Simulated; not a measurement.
**Optical spectrum of H2PdO2 (model structure), level by level**

Settings are changed, step by step, from a base run on H2PdO2 (model structure). The structure is a model built here, which may or may not match a known phase.

Program: an electronic-structure code. Level of theory: DFT, PBE, plane-wave PAW, default files, scalar-relativistic, independent-particle optical response without local fields. Results are calculated unless marked as measured.

Most raw output is cut from this account.

### Step 1. Starting point

The cell holds 5 atoms: 1 Pd, 2 O and 2 H. Its edges and angles: a = 3.289 Å, b = 3.289 Å, c = 32.102 Å, α = 90.0°, β = 90.0°, γ = 60.4°. All Ni replaced by Pd in a single layer of NiH2O2. Vacuum lies along c. The height across the vacuum is the one that the program set for its solve, not the one typed.

### Step 2. Relaxation

Spectra hang on bond lengths, so the cell is first brought to its minimum.

This step: DFT, PBE, plane-wave PAW, default files, scalar-relativistic, relaxation.

input.yaml reads:

```yaml
crystal:
  lattice:
    - [3.28853357, 0.0, 0.0]
    - [1.62457817, 2.85923046, 0.0]
    - [0.0, 0.0, 19.98172411]
  atoms:
    - { symbol: Pd, position: [0.33172704, 0.33172704, 0.5] }
    - { symbol: O, position: [0.66345408, 0.66345408, 0.44681887] }
    - { symbol: O, position: [0.0, 0.0, 0.55318113] }
    - { symbol: H, position: [0.66348674, 0.66348674, 0.3961361] }
    - { symbol: H, position: [0.99996735, 0.99996735, 0.6038639] }
  periodic: [true, true, false]
kpoints:
  mp_grid: { grid: [9, 9, 1] }
scf:
  occupations: { method: fermi_dirac, width: 0.05 }
hamiltonian:
  xc: pbe
  pseudopotentials: { kind: paw }
output:
  forces: true
  stress: true
relax:
  f_tol: 0.02
  max_steps: 50
  cell: {}
```

On the command line:

```
$ dft run input.yaml --threads 4 --pin off --max-ram 8192MiB --backend cpu --events-out ev --progress --plain --runs-dir out
```

Wall time 12 s (4 threads of AMD EPYC 9B45 (Zen 5), shared host); peak memory 0.75 GiB.

With the open boundary the program solves in a cell lengthened to 32.1 Å along the normal; volumes below are of that cell.

Step by step:

```csv
step,energy less that of the first step (eV),largest force component (eV/Å),volume (Å³)
1,0.0000,1.2978,301.84
2,-0.2230,0.5806,325.88
3,-0.2588,0.2265,350.40
4,-0.2720,0.0369,344.49
5,-0.2723,0.0051,344.69
6*,-0.3333,0.0088,344.69
7,-0.3356,0.2069,351.51
8,-0.3360,0.0078,352.96
9,-0.3361,0.0043,353.10
10,-0.3361,0.0123,353.27
11*,-0.3427,0.0116,353.27
12,-0.3427,0.0075,353.44
13*,-0.3428,0.0074,353.44
```

Relaxation steps marked * repeat the geometry before them on a plane-wave basis chosen anew for their cell, so energy and pressure can jump there.

Forces are held to the 4 operations that the run works with; a distortion that breaks them can't arise in this run.

```csv
cell as run,before,after,change
a (Å),3.289,3.527,+7.2 %
b (Å),3.289,3.527,+7.2 %
γ (°),60.40,62.29,+3.1 %
```

The atoms that moved most (Å, along periodic axes as changes of fractional coordinates times the final cell, across vacuum about the mean position):

```csv
atom,dx,dy,dz,length
H5,0.047,0.027,-0.216,0.223
H4,-0.047,-0.027,0.216,0.223
O3,0.023,0.013,-0.179,0.181
O2,-0.023,-0.013,0.179,0.181
```

The relaxed structure:

```xyz
5
Lattice="3.5261 -0.0582 0.0000 1.6914 3.0945 0.0000 0.0000 0.0000 32.1015" Properties=species:S:1:pos:R:3
Pd    1.7308    1.0072    9.9909
O     3.4387    2.0012    9.1073
O     0.0229    0.0133   10.8744
H     3.4148    1.9873    8.1315
H     5.2643    3.0636   11.8503
```

The relaxation ends with a largest force component of 0.0074 eV/Å.

### Step 3. Spectrum

The spectrum is a sum over vertical transitions between filled and empty bands at the fixed density, so many empty bands are needed.

This step: DFT, PBE, plane-wave PAW, default files, scalar-relativistic, independent-particle optical response without local fields.

input.yaml reads:

```yaml
crystal:
  lattice:
    - [3.5261227239, -0.0581595272, 0.0]
    - [1.6913832236, 3.0945349869, 0.0]
    - [0.0, 0.0, 18.72]
  atoms:
    - { symbol: Pd, position: [0.331727042, 0.331727042, 0.5] }
    - { symbol: O, position: [0.659060995, 0.659060995, 0.452802436] }
    - { symbol: O, position: [0.004393089, 0.004393089, 0.547197564] }
    - { symbol: H, position: [0.6544841041, 0.6544841041, 0.4006731307] }
    - { symbol: H, position: [1.0089699799, 1.0089699799, 0.5993268693] }
kpoints:
  mp_grid: { grid: [11, 11, 1] }
scf:
  occupations: { method: fermi_dirac, width: 0.05 }
hamiltonian:
  xc: pbe
  pseudopotentials: { kind: paw }
output:
  optics:
    e_range: [0, 20]
    de: 0.05
    sigma: 0.1
    drude_damping: 0.1
    nscf_kmesh: { grid: [16, 16, 1] }
    bands: { spectra_wanted_up_to: 20 }
```

Wall time 22 s (4 threads); peak memory 1.7 GiB.

Read-outs, printed or worked out from the files:

- strongest absorbance peak: 4.557 eV
- peak absorbance: 7.599 %
- bands summed: 95
- spectra valid up to: 28.05 eV
- program's estimate of the k-sum error in Im epsilon: 0.59 %
- electrons in the f-sum: 16.65

The absorbance of the free sheet has structure finer than the step of the table below, so its rows give means over 0.5 eV, whole bins alone (the curve runs from 0.3 to 20 eV). Peaks (eV: height): E ∥ x 0.40: 5.47, 0.80: 5.59, 4.55: 7.60, 4.90: 7.02, 12.35: 6.29, 14.50: 5.60, 15.85: 5.80; E ∥ y 0.40: 8.30, 2.35: 3.60, 4.40: 6.69, 9.15: 3.68, 12.35: 6.27, 14.50: 5.32, 15.80: 5.43.

Table of absorbance of the free sheet by photon energy; means over each step:

```csv
photon energy (eV),E ∥ x (%),E ∥ y (%)
1.0,2.84,1.47
1.5,0.346,0.321
2.0,2.61,2.19
2.5,1.43,1.99
3.0,0.378,0.379
3.5,0.611,0.499
4.0,3.96,3.97
4.5,6.84,5.96
5.0,4.74,3.73
5.5,2.06,1.89
6.0,1.83,1.72
6.5,1.52,1.38
7.0,1.18,1.13
7.5,2.17,1.98
8.0,2.95,2.65
8.5,2.65,2.42
9.0,3.22,2.98
9.5,3.44,3.04
10.0,2.34,2.14
10.5,2.95,2.86
11.0,3.90,3.91
11.5,4.26,4.17
12.0,5.25,5.23
12.5,5.90,5.98
13.0,4.21,4.39
13.5,4.20,4.13
14.0,3.95,4.27
14.5,5.06,4.99
15.0,4.54,4.60
15.5,4.97,4.91
16.0,5.36,5.08
16.5,4.76,4.98
17.0,4.43,4.76
17.5,3.87,3.89
18.0,4.06,3.98
18.5,4.40,4.28
19.0,4.45,4.58
19.5,4.60,4.49
```

### Step 4. Sum at the mesh points, 15×15×1

How good is the plain sum over mesh points?

Changes to input.yaml since step 3:

```diff
@@ -24,3 +24,4 @@
     drude_damping: 0.1
-    nscf_kmesh: { grid: [16, 16, 1] }
+    nscf_kmesh: { grid: [15, 15, 1] }
+    kdotp_interpolation: "off"
     bands: { spectra_wanted_up_to: 20 }
```

It took 12 s on 4 threads; peak memory 1.2 GiB.

Numbers from this step:

| Item | Value |
| --- | --- |
| spectra valid up to | 28.32 eV |
| electrons in the f-sum | 16.64 |

The sum runs over mesh points 0.13 Å⁻¹ apart with no interpolation, so peaks are partly noise of the mesh, and the Drude plasma energy, a sum over the Fermi surface, isn't converged.

The absorbance of the free sheet, E ∥ x has structure finer than the step of the table below, so its rows give means over 0.5 eV, whole bins alone (the curve runs from 0.3 to 20 eV). Peaks (eV: height): base run 0.40: 5.47, 0.80: 5.59, 4.55: 7.60, 4.90: 7.02, 12.35: 6.29, 14.50: 5.60, 15.85: 5.80; sum at the mesh points, 15×15×1 0.40: 5.70, 0.80: 5.80, 4.55: 7.95, 4.85: 6.87, 12.00: 6.44, 12.40: 6.47, 15.90: 6.12.

The runs together, line E ∥ x. Table of absorbance of the free sheet, E ∥ x by photon energy; means over each step:

```csv
photon energy (eV),base run (%),"sum at the mesh points, 15×15×1 (%)"
1.0,2.84,2.86
1.5,0.346,0.346
2.0,2.61,2.62
2.5,1.43,1.41
3.0,0.378,0.384
3.5,0.611,0.623
4.0,3.96,3.91
4.5,6.84,6.86
5.0,4.74,4.68
5.5,2.06,2.06
6.0,1.83,1.90
6.5,1.52,1.50
7.0,1.18,1.16
7.5,2.17,2.21
8.0,2.95,2.97
8.5,2.65,2.60
9.0,3.22,3.21
9.5,3.44,3.54
10.0,2.34,2.25
10.5,2.95,3.03
11.0,3.90,3.82
11.5,4.26,4.18
12.0,5.25,5.37
12.5,5.90,5.85
13.0,4.21,4.23
13.5,4.20,4.18
14.0,3.95,4.02
14.5,5.06,4.95
15.0,4.54,4.61
15.5,4.97,4.91
16.0,5.36,5.39
16.5,4.76,4.70
17.0,4.43,4.51
17.5,3.87,3.95
18.0,4.06,3.92
18.5,4.40,4.57
19.0,4.45,4.37
19.5,4.60,4.58
```

### Step 5. Coarser mesh, 8×8×1

A change of the response mesh tests the sum over the zone.

Changes to input.yaml since step 4:

```diff
@@ -24,4 +24,3 @@
     drude_damping: 0.1
-    nscf_kmesh: { grid: [15, 15, 1] }
-    kdotp_interpolation: "off"
+    nscf_kmesh: { grid: [8, 8, 1] }
     bands: { spectra_wanted_up_to: 20 }
```

The job ended after 9.7 s (4 threads; peak memory 1.1 GiB).

This step gave:

| Property | Result |
| --- | --- |
| peak absorbance | 7.600 % |
| spectra valid up to | 28.07 eV |
| program's estimate of the k-sum error in Im epsilon | 0.58 % |
| electrons in the f-sum | 16.67 |

The absorbance of the free sheet, E ∥ x has structure finer than the step of the table below, so its rows give means over 0.5 eV, whole bins alone (the curve runs from 0.3 to 20 eV). Peaks (eV: height): base run 0.40: 5.47, 0.80: 5.59, 4.55: 7.60, 4.90: 7.02, 12.35: 6.29, 14.50: 5.60, 15.85: 5.80; coarser mesh, 8×8×1 0.40: 5.47, 0.80: 5.58, 4.55: 7.60, 4.90: 7.02, 12.35: 6.29, 14.50: 5.61, 15.85: 5.80.

The runs together, line E ∥ x. Table of absorbance of the free sheet, E ∥ x by photon energy; means over each step:

```csv
photon energy (eV),base run (%),"coarser mesh, 8×8×1 (%)"
1.0,2.84,2.84
1.5,0.346,0.346
2.0,2.61,2.61
2.5,1.43,1.43
3.0,0.378,0.379
3.5,0.611,0.609
4.0,3.96,3.95
4.5,6.84,6.84
5.0,4.74,4.74
5.5,2.06,2.07
6.0,1.83,1.83
6.5,1.52,1.52
7.0,1.18,1.18
7.5,2.17,2.17
8.0,2.95,2.95
8.5,2.65,2.65
9.0,3.22,3.22
9.5,3.44,3.44
10.0,2.34,2.34
10.5,2.95,2.96
11.0,3.90,3.90
11.5,4.26,4.26
12.0,5.25,5.25
12.5,5.90,5.90
13.0,4.21,4.21
13.5,4.20,4.20
14.0,3.95,3.95
14.5,5.06,5.07
15.0,4.54,4.54
15.5,4.97,4.97
16.0,5.36,5.36
16.5,4.76,4.77
17.0,4.43,4.43
17.5,3.87,3.87
18.0,4.06,4.06
18.5,4.40,4.40
19.0,4.45,4.45
19.5,4.60,4.60
```

The strongest peak stays at 4.56 eV, in 44 % of the base run's time.

### Step 6. Another setting tried

In this try the input is made faulty on purpose, to show what that does.

Changes to input.yaml since step 5:

```diff
@@ -15,2 +15,3 @@
   occupations: { method: fermi_dirac, width: 0.05 }
+  max_iter: 60
 hamiltonian:
@@ -22,5 +23,5 @@
     de: 0.05
-    sigma: 0.1
+    sigma: "0.1 ev"
     drude_damping: 0.1
-    nscf_kmesh: { grid: [8, 8, 1] }
+    nscf_kmesh: { grid: [16, 16, 1] }
     bands: { spectra_wanted_up_to: 20 }
```

Run time: 0.01 s. Hardware: 4 threads; peak memory 0.031 GiB.

The run ended with an error.

The program's message: “Error: YAML parse error: error: line 24 column 12: unknown unit factor `ev` — a unit is read by its exact case: `eV` is a unit here, `ev` is not”

The change that led to it: output.optics.sigma = "0.1 ev".

The cure is to go back to the base run's input.

### Step 7. Biaxial strain, x -4.0 %, y -4.0 %

Deforming the cell changes overlaps and with them gaps and oscillator strengths.

Changes to input.yaml since step 6:

```diff
@@ -2,4 +2,4 @@
   lattice:
-    - [3.5261227239, -0.0581595272, 0.0]
-    - [1.6913832236, 3.0945349869, 0.0]
+    - [3.3850778149, -0.0558331461, 0.0]
+    - [1.6237278946, 2.9707535875, 0.0]
     - [0.0, 0.0, 18.72]
@@ -12,6 +12,5 @@
 kpoints:
-  mp_grid: { grid: [11, 11, 1] }
+  mp_grid: { grid: [12, 12, 1] }
 scf:
   occupations: { method: fermi_dirac, width: 0.05 }
-  max_iter: 60
 hamiltonian:
@@ -23,3 +22,3 @@
     de: 0.05
-    sigma: "0.1 ev"
+    sigma: 0.1
     drude_damping: 0.1
```

Run time: 19 s. Hardware: 4 threads; peak memory 1.7 GiB.

This step gave:

| Property | Result |
| --- | --- |
| strongest absorbance peak | 5.240 eV |
| peak absorbance | 7.872 % |
| bands summed | 93 |
| spectra valid up to | 28.05 eV |
| program's estimate of the k-sum error in Im epsilon | 0.64 % |
| electrons in the f-sum | 17.17 |

The atoms keep their fractional positions in the strained cell; they aren't relaxed.

The absorbance of the free sheet, E ∥ x has structure finer than the step of the table below, so its rows give means over 0.5 eV, whole bins alone (the curve runs from 0.3 to 20 eV). Peaks (eV: height): base run 0.40: 5.47, 0.80: 5.59, 4.55: 7.60, 4.90: 7.02, 12.35: 6.29, 14.50: 5.60, 15.85: 5.80; biaxial strain, x -4.0 %, y -4.0 % 0.85: 5.85, 5.25: 7.87, 5.60: 7.76, 13.00: 7.30, 13.45: 6.97, 15.45: 5.88, 16.70: 6.34.

The runs together, line E ∥ x. The absorbance of the free sheet, E ∥ x by photon energy; means over each step:

```csv
photon energy (eV),base run (%),"biaxial strain, x -4.0 %, y -4.0 % (%)"
1.0,2.84,3.38
1.5,0.346,0.321
2.0,2.61,1.38
2.5,1.43,3.23
3.0,0.378,1.21
3.5,0.611,0.633
4.0,3.96,0.618
4.5,6.84,3.86
5.0,4.74,6.97
5.5,2.06,6.80
6.0,1.83,3.40
6.5,1.52,2.40
7.0,1.18,1.67
7.5,2.17,1.88
8.0,2.95,1.86
8.5,2.65,2.66
9.0,3.22,3.71
9.5,3.44,3.51
10.0,2.34,2.86
10.5,2.95,2.67
11.0,3.90,3.65
11.5,4.26,3.58
12.0,5.25,3.89
12.5,5.90,4.51
13.0,4.21,6.36
13.5,4.20,6.75
14.0,3.95,5.95
14.5,5.06,4.48
15.0,4.54,4.94
15.5,4.97,5.38
16.0,5.36,4.90
16.5,4.76,5.66
17.0,4.43,5.96
17.5,3.87,5.63
18.0,4.06,5.18
18.5,4.40,4.49
19.0,4.45,4.70
19.5,4.60,4.90
```

The strongest peak, at 4.56 eV before, now lies at 5.24 eV, at about the same cost.

### Step 8. Functional LDA

The cell stays as it is, so only the potential changes with the functional.

This step: DFT, LDA, plane-wave PAW, default files, scalar-relativistic, independent-particle optical response without local fields.

input.yaml, the sections that differ from step 7:

```yaml
crystal:
  lattice:
    - [3.5261227239, -0.0581595272, 0.0]
    - [1.6913832236, 3.0945349869, 0.0]
    - [0.0, 0.0, 18.72]
  atoms:
    - { symbol: Pd, position: [0.331727042, 0.331727042, 0.5] }
    - { symbol: O, position: [0.659060995, 0.659060995, 0.452802436] }
    - { symbol: O, position: [0.004393089, 0.004393089, 0.547197564] }
    - { symbol: H, position: [0.6544841041, 0.6544841041, 0.4006731307] }
    - { symbol: H, position: [1.0089699799, 1.0089699799, 0.5993268693] }
kpoints:
  mp_grid: { grid: [11, 11, 1] }
hamiltonian:
  xc: lda
  pseudopotentials: { kind: paw }
# scf, output: as in step 7
```

Run time: 20 s. Hardware: 4 threads; peak memory 1.7 GiB.

Read-outs, printed or worked out from the files:

```
strongest absorbance peak                           : 4.557 eV
peak absorbance                                     : 7.743 %
bands summed                                        : 94
spectra valid up to                                 : 27.97 eV
program's estimate of the k-sum error in Im epsilon : 0.6 %
electrons in the f-sum                              : 16.76
```

The absorbance of the free sheet, E ∥ x has structure finer than the step of the table below, so its rows give means over 0.5 eV, whole bins alone (the curve runs from 0.3 to 20 eV). Peaks (eV: height): base run 0.40: 5.47, 0.80: 5.59, 4.55: 7.60, 4.90: 7.02, 12.35: 6.29, 14.50: 5.60, 15.85: 5.80; functional LDA 0.40: 5.51, 0.80: 5.70, 4.55: 7.74, 4.90: 7.31, 12.20: 6.39, 14.55: 6.33, 15.85: 5.87.

The runs together, line E ∥ x. Absorbance of the free sheet, E ∥ x against photon energy; means over each step:

```csv
photon energy (eV),base run (%),functional LDA (%)
1.0,2.84,2.71
1.5,0.346,0.421
2.0,2.61,2.87
2.5,1.43,1.28
3.0,0.378,0.387
3.5,0.611,0.667
4.0,3.96,4.02
4.5,6.84,6.89
5.0,4.74,5.09
5.5,2.06,2.31
6.0,1.83,1.92
6.5,1.52,1.78
7.0,1.18,1.29
7.5,2.17,2.38
8.0,2.95,3.23
8.5,2.65,2.93
9.0,3.22,3.29
9.5,3.44,3.42
10.0,2.34,2.60
10.5,2.95,3.10
11.0,3.90,4.07
11.5,4.26,4.69
12.0,5.25,5.66
12.5,5.90,5.67
13.0,4.21,4.01
13.5,4.20,4.38
14.0,3.95,4.26
14.5,5.06,5.38
15.0,4.54,4.99
15.5,4.97,5.09
16.0,5.36,5.21
16.5,4.76,4.51
17.0,4.43,4.07
17.5,3.87,3.93
18.0,4.06,4.24
18.5,4.40,4.43
19.0,4.45,4.71
19.5,4.60,4.74
```

The strongest peak stays at 4.56 eV, at about the same cost.

### Step 9. What came out

```
strongest absorbance peak : 4.56 eV
peak absorbance           : 7.60 %
```

What this shows: In the base run the highest peak of the absorbance, the carriers’ rise at the lowest energies apart, is 7.6 % of normally incident light, at 4.56 eV (E ∥ x, up to 20 eV). The carriers' damping of 0.1 eV is typed, not computed; it shapes the response at the lowest energies. The run has no spin polarisation; magnetic order or correlation, untested here, could change the spectrum. In the base run the cell is 18.7 Å high, and the in-plane polarisability is (ε − 1) times that height over 4π; a run in another cell uses its own height. The Fermi-Dirac width of 0.05 eV acts as an electron temperature of 580 K in the carriers' term.

[Logs are printed without paths, hosts, clocks, repeated set-up lines and the standing remarks that a program may print on its own settings, such as how far it seeks lower states.]

[Hosts, paths, dates, database ids (printed as entryN), source tags and the programs' standing remarks are cut or masked in the printed files.]
